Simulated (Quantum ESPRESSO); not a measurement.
# Grüneisen parameters and expansion of MgI2 (P-3m1), part 3 of 9

Wanted: mode Grüneisen parameters of MgI2 and a free-energy fit over volumes.

Quantum ESPRESSO 7.5; DFT PBEsol, scalar-relativistic, plane waves, GBRV ultrasoft pseudopotentials.

So far. Step 2 (A first coarse run): The start is under -0.82 GPa at this level and looks like an insulator or semiconductor on this mesh. Step 3 (Relaxation): After the last step pw.x solved the final cell once more on a basis chosen for it, which moves the energy without moving the atoms.

The database entry behind the starting cell has ideal inner coordinates that were not refined, so it need not match the best structure at ambient conditions.

**4. Ground state at this cell**

A tight ground state at this cell gives the energy and pressure of this member.

Input file scf.in:

```
&CONTROL
  calculation = 'scf'
  prefix      = 'x'
  outdir      = './tmp'
  pseudo_dir  = './pseudo'
  tprnfor     = .true.
  tstress     = .true.
/
&SYSTEM
  ibrav       = 0
  nat         = 3
  ntyp        = 2
  ecutwfc     = 45.0
  ecutrho     = 270.0
  occupations = 'fixed'
  nbnd        = 14
/
&ELECTRONS
  conv_thr         = 1.0d-12
  mixing_beta      = 0.7
  electron_maxstep = 100
/
ATOMIC_SPECIES
 Mg     24.3050  Mg.upf
 I     126.9045  I.upf
CELL_PARAMETERS angstrom
     4.130192677    0.000000000    0.000000000
    -2.065096338    3.576851781    0.000000000
     0.000000000    0.000000000    7.009742258
ATOMIC_POSITIONS crystal
 Mg     0.000000000   0.000000000   0.000000000
 I      0.333333333   0.666666667   0.238045271
 I      0.666666667   0.333333333   0.761954729
K_POINTS automatic
 6 6 4 0 0 0
```

The run is started by

```bash
> OMP_NUM_THREADS=1 mpirun -n 8 pw.x -nk 8 -in scf.in > scf.out
```

What it wrote:

```text
[banner, memory and clock lines left out]
Program PWSCF v.7.5

     Message from routine setup:
     using ibrav=0 with symmetry is DISCOURAGED, use correct ibrav instead

     G-vector sticks info

     bravais-lattice index     =            0
     lattice parameter (alat)  =       7.8049  a.u.
     unit-cell volume          =     698.8274 (a.u.)^3
     number of atoms/cell      =            3
     number of atomic types    =            2
     number of electrons       =        24.00
     number of Kohn-Sham states=           14
     kinetic-energy cutoff     =      45.0000  Ry
     charge density cutoff     =     270.0000  Ry
     scf convergence threshold =      1.0E-12
     mixing beta               =       0.7000
     number of iterations used =            8  plain     mixing
     Exchange-correlation= SLA  PW   PSX  PSC
                           (   1   4  10   8   0   0   0)

     celldm(1)=   7.804933  celldm(2)=   0.000000  celldm(3)=   0.000000
     celldm(4)=   0.000000  celldm(5)=   0.000000  celldm(6)=   0.000000

     crystal axes: (cart. coord. in units of alat)
               a(1) = (   1.000000   0.000000   0.000000 )
               a(2) = (  -0.500000   0.866025   0.000000 )
               a(3) = (   0.000000   0.000000   1.697195 )

     reciprocal axes: (cart. coord. in units 2 pi/alat)
               b(1) = (  1.000000  0.577350 -0.000000 )
               b(2) = (  0.000000  1.154701  0.000000 )
               b(3) = (  0.000000 -0.000000  0.589207 )

     PseudoPot. # 1 for Mg read from file:
     ./pseudo/Mg.upf
     Pseudo is Ultrasoft, Zval = 10.0
     Using radial grid of  821 points,  7 beta functions with:
                l(1) =   0
                l(2) =   0
                l(3) =   0
                l(4) =   1
                l(5) =   1
                l(6) =   2
                l(7) =   2
     Q(r) pseudized with  8 coefficients,  rinner =    1.200   1.200   1.200
                                                       1.200   1.200

     PseudoPot. # 2 for I  read from file:
     ./pseudo/I.upf
     Pseudo is Ultrasoft + core correction, Zval =  7.0
     Using radial grid of  893 points,  6 beta functions with:
                l(1) =   0
                l(2) =   0
                l(3) =   1
                l(4) =   1
                l(5) =   2
                l(6) =   2
     Q(r) pseudized with  8 coefficients,  rinner =    1.500   1.500   1.500
                                                       1.500   1.500

     atomic species   valence    mass     pseudopotential
     Mg               10.00    24.30500     Mg( 1.00)
     I                 7.00   126.90450     I ( 1.00)

     12 Sym. Ops., with inversion, found

   Cartesian axes

     site n.     atom                  positions (alat units)
         1        Mg     tau(   1) = (   0.0000000   0.0000000   0.0000000  )
         2        I      tau(   2) = (  -0.0000000   0.5773503   0.4040092  )
         3        I      tau(   3) = (   0.5000000   0.2886751   1.2931857  )

     number of k points=    24
                       cart. coord. in units 2pi/alat
        k(    1) = (   0.0000000   0.0000000   0.0000000), wk =   0.0138889
        k(    2) = (   0.0000000   0.0000000   0.1473019), wk =   0.0277778
        k(    3) = (   0.0000000   0.0000000  -0.2946037), wk =   0.0138889
        k(    4) = (   0.0000000   0.1924501   0.0000000), wk =   0.0833333
        k(    5) = (   0.0000000   0.1924501   0.1473019), wk =   0.0833333
        k(    6) = (   0.0000000   0.1924501  -0.2946037), wk =   0.0833333
        k(    7) = (   0.0000000   0.3849002   0.0000000), wk =   0.0833333
        k(    8) = (   0.0000000   0.3849002   0.1473019), wk =   0.0833333
        k(    9) = (   0.0000000   0.3849002  -0.2946037), wk =   0.0833333
        k(   10) = (   0.0000000  -0.5773503   0.0000000), wk =   0.0416667
        k(   11) = (   0.0000000  -0.5773503   0.1473019), wk =   0.0833333
        k(   12) = (   0.0000000  -0.5773503  -0.2946037), wk =   0.0416667
        k(   13) = (   0.1666667   0.2886751   0.0000000), wk =   0.0833333
        k(   14) = (   0.1666667   0.2886751   0.1473019), wk =   0.1666667
        k(   15) = (   0.1666667   0.2886751  -0.2946037), wk =   0.0833333
        k(   16) = (   0.1666667   0.4811252   0.0000000), wk =   0.1666667
        k(   17) = (   0.1666667   0.4811252   0.1473019), wk =   0.1666667
        k(   18) = (   0.1666667   0.4811252  -0.2946037), wk =   0.1666667
        k(   19) = (   0.3333333   0.5773503   0.0000000), wk =   0.0277778
        k(   20) = (   0.3333333   0.5773503   0.1473019), wk =   0.0555556
        k(   21) = (   0.3333333   0.5773503  -0.2946037), wk =   0.0277778
        k(   22) = (   0.0000000   0.1924501  -0.1473019), wk =   0.0833333
        k(   23) = (   0.0000000   0.3849002  -0.1473019), wk =   0.0833333
        k(   24) = (  -0.1666667   0.4811252  -0.1473019), wk =   0.1666667

     Dense  grid:    52395 G-vectors     FFT dimensions: (  45,  45,  72)

     Smooth grid:    28545 G-vectors     FFT dimensions: (  36,  36,  60)

     Check: negative core charge=   -0.000002

     Initial potential from superposition of free atoms

     starting charge      23.6996, renormalised to      24.0000
     Starting wfcs are   13 randomized atomic wfcs +    1 random wfcs

     per-process dynamical memory:    53.8 Mb

     Self-consistent Calculation

     iteration #  1     ecut=    45.00 Ry     beta= 0.70
     Davidson diagonalization with overlap
     ethr =  1.00E-02,  avg # of iterations =  4.2

     Threshold (ethr) on eigenvalues was too large:
     Diagonalizing with lowered threshold

     Davidson diagonalization with overlap
     ethr =  2.74E-04,  avg # of iterations =  2.7

     total energy              =    -255.59388249 Ry
     estimated scf accuracy    <       0.06476449 Ry

     iteration #  2     ecut=    45.00 Ry     beta= 0.70
     Davidson diagonalization with overlap
     ethr =  2.70E-04,  avg # of iterations =  2.0

     total energy              =    -255.60769696 Ry
     estimated scf accuracy    <       0.00540283 Ry

     iteration #  3     ecut=    45.00 Ry     beta= 0.70
     Davidson diagonalization with overlap
     ethr =  2.25E-05,  avg # of iterations =  4.1

     total energy              =    -255.60830278 Ry
     estimated scf accuracy    <       0.00102475 Ry

     iteration #  4     ecut=    45.00 Ry     beta= 0.70
     Davidson diagonalization with overlap
     ethr =  4.27E-06,  avg # of iterations =  2.7

     total energy              =    -255.60856566 Ry
     estimated scf accuracy    <       0.00046633 Ry

     iteration #  5     ecut=    45.00 Ry     beta= 0.70
     Davidson diagonalization with overlap
     ethr =  1.94E-06,  avg # of iterations =  2.0

     total energy              =    -255.60865621 Ry
     estimated scf accuracy    <       0.00000136 Ry

     iteration #  6     ecut=    45.00 Ry     beta= 0.70
     Davidson diagonalization with overlap
     ethr =  5.67E-09,  avg # of iterations =  5.1

     total energy              =    -255.60865870 Ry
     estimated scf accuracy    <       0.00000017 Ry

     iteration #  7     ecut=    45.00 Ry     beta= 0.70
     Davidson diagonalization with overlap
     ethr =  7.27E-10,  avg # of iterations =  2.0

     total energy              =    -255.60865874 Ry
     estimated scf accuracy    <          8.7E-09 Ry

     iteration #  8     ecut=    45.00 Ry     beta= 0.70
     Davidson diagonalization with overlap
     ethr =  3.62E-11,  avg # of iterations =  2.5

     total energy              =    -255.60865874 Ry
     estimated scf accuracy    <          2.6E-10 Ry

     iteration #  9     ecut=    45.00 Ry     beta= 0.70
     Davidson diagonalization with overlap
     ethr =  1.10E-12,  avg # of iterations =  4.1

     total energy              =    -255.60865874 Ry
     estimated scf accuracy    <          6.7E-11 Ry

     iteration # 10     ecut=    45.00 Ry     beta= 0.70
     Davidson diagonalization with overlap
     ethr =  2.78E-13,  avg # of iterations =  2.0

     End of self-consistent calculation

          k = 0.0000 0.0000 0.0000 (  3551 PWs)   bands (ev):

   -71.7961 -38.7503 -38.7503 -38.7492  -9.0818  -8.3986  -0.5068   2.6353
     2.6353   2.9458   2.9995   2.9995   6.6931   7.7557

          k = 0.0000 0.0000 0.1473 (  3580 PWs)   bands (ev):

   -71.7961 -38.7503 -38.7503 -38.7492  -9.0297  -8.4697  -0.2161   2.3252
     2.6684   2.6684   2.9648   2.9648   7.2019   7.7980

          k = 0.0000 0.0000-0.2946 (  3580 PWs)   bands (ev):

   -71.7961 -38.7503 -38.7503 -38.7492  -8.9609  -8.5572   0.2316   1.6205
     2.7120   2.7120   2.9195   2.9195   7.6522   7.8222

          k = 0.0000 0.1925 0.0000 (  3599 PWs)   bands (ev):

   -71.7961 -38.7506 -38.7504 -38.7492  -8.9368  -8.3210  -0.3159   1.6024
     2.1096   2.3198   2.8740   2.9310   7.6000   8.3760

          k = 0.0000 0.1925 0.1473 (  3567 PWs)   bands (ev):

   -71.7961 -38.7506 -38.7504 -38.7491  -8.8887  -8.3841  -0.1010   1.6962
     1.8996   2.3693   2.6048   2.8678   7.6363   8.6534

          k = 0.0000 0.1925-0.2946 (  3584 PWs)   bands (ev):

   -71.7961 -38.7506 -38.7504 -38.7492  -8.8246  -8.4632   0.2303   1.3548
     2.1080   2.2573   2.4237   2.8034   7.8084   8.7286

          k = 0.0000 0.3849 0.0000 (  3552 PWs)   bands (ev):

   -71.7961 -38.7511 -38.7505 -38.7490  -8.5915  -8.1804  -0.1774   0.3992
     1.0775   1.8708   2.5409   2.6996   7.0818   8.4135

          k = 0.0000 0.3849 0.1473 (  3553 PWs)   bands (ev):

   -71.7961 -38.7511 -38.7505 -38.7490  -8.5575  -8.2197  -0.3016   0.5152
     1.2440   1.9290   2.4297   2.6154   6.8684   8.5389

          k = 0.0000 0.3849-0.2946 (  3548 PWs)   bands (ev):

   -71.7961 -38.7511 -38.7505 -38.7490  -8.5096  -8.2737  -0.2355   0.2681
     1.7409   1.9993   2.1560   2.5220   6.9659   8.3005

          k = 0.0000-0.5774 0.0000 (  3558 PWs)   bands (ev):

   -71.7961 -38.7514 -38.7506 -38.7490  -8.3516  -8.1529  -0.6166   0.1295
     1.1999   1.6873   2.1358   2.5778   6.6443   8.4721

          k = 0.0000-0.5774 0.1473 (  3560 PWs)   bands (ev):

   -71.7961 -38.7514 -38.7506 -38.7490  -8.3316  -8.1725  -0.6646  -0.0322
     1.4643   1.7466   2.2511   2.4895   6.5435   8.0283

          k = 0.0000-0.5774-0.2946 (  3580 PWs)   bands (ev):

   -71.7961 -38.7514 -38.7506 -38.7490  -8.3046  -8.1991  -0.6952  -0.1846
     1.8227   1.8359   2.2197   2.3851   6.5516   8.1603

          k = 0.1667 0.2887 0.0000 (  3552 PWs)   bands (ev):

   -71.7961 -38.7509 -38.7505 -38.7491  -8.6894  -8.2102  -0.0763   0.8816
     0.9708   2.0592   2.3462   2.7165   7.8164   9.0469

          k = 0.1667 0.2887 0.1473 (  3562 PWs)   bands (ev):

   -71.7961 -38.7509 -38.7506 -38.7491  -8.6497  -8.2584  -0.0342   0.7566
     1.2520   1.9650   2.2910   2.6483   7.7684   8.8242

          k = 0.1667 0.2887-0.2946 (  3556 PWs)   bands (ev):

   -71.7961 -38.7509 -38.7505 -38.7491  -8.5970  -8.3195   0.0242   0.6701
     1.4842   2.0184   2.2463   2.4022   7.7177   8.8366

          k = 0.1667 0.4811 0.0000 (  3544 PWs)   bands (ev):

   -71.7961 -38.7513 -38.7507 -38.7490  -8.3689  -8.1382  -0.3772   0.3331
     1.0263   1.3757   1.9756   2.2856   7.1677   9.0362

          k = 0.1667 0.4811 0.1473 (  3564 PWs)   bands (ev):

   -71.7961 -38.7513 -38.7507 -38.7490  -8.3480  -8.1592  -0.4398   0.2538
[...]
k = 0.1667 0.4811-0.2946 (  3564 PWs)   bands (ev):

   -71.7961 -38.7513 -38.7507 -38.7490  -8.3183  -8.1894  -0.4287   0.0566
[...]
k = 0.3333 0.5774 0.0000 (  3564 PWs)   bands (ev):

   -71.7961 -38.7511 -38.7511 -38.7490  -8.1847  -8.1847  -0.3186   0.5796
[...]
k = 0.3333 0.5774 0.1473 (  3552 PWs)   bands (ev):

   -71.7961 -38.7511 -38.7511 -38.7490  -8.1836  -8.1836  -0.2554   0.3982
     0.3982   0.9508   2.1560   2.1560   7.3411   9.3343

          k = 0.3333 0.5774-0.2946 (  3564 PWs)   bands (ev):

   -71.7961 -38.7511 -38.7511 -38.7490  -8.1825  -8.1825  -0.1792   0.2618
     0.2618   0.8166   2.4307   2.4307   7.8249   8.7374

          k = 0.0000 0.1925-0.1473 (  3567 PWs)   bands (ev):

   -71.7961 -38.7506 -38.7504 -38.7491  -8.8883  -8.3846  -0.0778   1.4999
     2.0804   2.3613   2.6035   2.8795   7.8235   8.4418

          k = 0.0000 0.3849-0.1473 (  3553 PWs)   bands (ev):

   -71.7961 -38.7511 -38.7505 -38.7490  -8.5551  -8.2228  -0.0990   0.1872
     1.3310   1.9252   2.4826   2.6216   7.1300   8.0438

          k =-0.1667 0.4811-0.1473 (  3564 PWs)   bands (ev):

   -71.7961 -38.7513 -38.7507 -38.7490  -8.3463  -8.1613  -0.3679   0.1110
     1.1522   1.3916   2.0480   2.4276   7.2862   8.7187

     highest occupied, lowest unoccupied level (ev):     2.9995    6.5435

!    total energy              =    -255.60865874 Ry
     estimated scf accuracy    <          1.9E-13 Ry

     The total energy is the sum of the following terms:
     one-electron contribution =    -134.75944640 Ry
     hartree contribution      =      71.03970669 Ry
     xc contribution           =    -112.45441653 Ry
     ewald contribution        =     -79.43450251 Ry

     convergence has been achieved in  10 iterations

     Forces acting on atoms (cartesian axes, Ry/au):

     atom    1 type  1   force =     0.00000000    0.00000000    0.00000000
     atom    2 type  2   force =     0.00000000    0.00000000   -0.00001166
     atom    3 type  2   force =     0.00000000    0.00000000    0.00001166

     Total force =     0.000016     Total SCF correction =     0.000000

     Computing stress (Cartesian axis) and pressure

          total   stress  (Ry/bohr**3)                   (kbar)     P=       -0.00
  -0.00000002   0.00000000   0.00000000           -0.00        0.00        0.00
   0.00000000  -0.00000002   0.00000000            0.00       -0.00        0.00
   0.00000000   0.00000000  -0.00000001            0.00        0.00       -0.00

     XML data file, charge density, pseudopotentials, collected wavefunctions
```

The job ended after 6.2 s (8 MPI ranks of Arm Neoverse V1, shared host).

On a basis chosen for the relaxed cell the pressure is 0 GPa, small enough for phonons.

(Continued in part 4 of 9.)

[Logs are printed without paths, hosts, clocks, repeated set-up lines and the standing remarks that a program may print on its own settings, such as how far it seeks lower states.]

[Hosts, paths, dates, database ids (printed as entryN), source tags and the programs' standing remarks are cut or masked in the printed files.]

[A step with changed settings may run another functional than the one named; its input shows which.]

[Pressures of single members of a volume series are the stress at the run's cutoff; with an incomplete basis they can lie off −dE/dV of the same runs, and they are not shown converged.]
